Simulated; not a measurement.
# Direct or indirect: CaI2 sheet (P-3m1)

```
I Ca
1.0
     4.54053    0.00000    0.00000
    -2.27027    3.93221    0.00000
     0.00000    0.00000   18.53000
I Ca
2 1
Direct
  0.00000 0.00000 0.59521
  0.66667 0.33333 0.40479
  0.33333 0.66667 0.50000
```

Method: PBE, independent particles, without spin-orbit coupling, line width 0.05 eV (Gaussian). The band structure gives a fundamental gap of 3.92 eV. The spectrum of vertical transitions near the edge:

| E (eV) | absorbance (%), E ∥ xy |
| --- | --- |
| 3.48 | 0.00 |
| 3.60 | 0.00 |
| 3.72 | 0.00 |
| 3.84 | 0.00 |
| 3.96 | 0.00 |
| 4.08 | 0.00 |
| 4.20 | 0.00 |
| 4.32 | 0.03 |
| 4.44 | 2.02 |
| 4.56 | 16.50 |
| 4.68 | 12.95 |
| 4.80 | 9.27 |
| 4.92 | 7.90 |
| 5.04 | 6.97 |
| 5.16 | 6.68 |
| 5.28 | 5.85 |
| 5.40 | 6.67 |
| 5.52 | 11.23 |
| 5.64 | 9.94 |

(1) Is the gap direct or indirect, and about where do vertical transitions set in?

## Answers

(1) Indirect, by the band path, whose least direct gap is 4.41 eV. The curves fit this: they stay near zero above 3.92 eV and rise only from about 4.4 eV, though a forbidden direct transition would look alike. Lines are broadened by 0.05 eV, which spreads the edge, and phonons, which would give weak absorption from the fundamental gap up, are left out.

Note: cells built here by substitution need not match a known phase.

Wall times of the underlying runs (PBE, CaI2, 3 atoms, k-mesh 7×7×1, cutoff 420 eV), all on 4 threads of Arm Neoverse V2, shared host:

| run | dense mesh | wall time |
| --- | --- | --- |
| cell relaxation | – | 9.5 s |
| SCF and bands | – | 4.4 s |
| SCF and optical response | 12×12×1 | 39 s |

[Logs are printed without paths, hosts, clocks, repeated set-up lines and the standing remarks that a program may print on its own settings, such as how far it seeks lower states.]
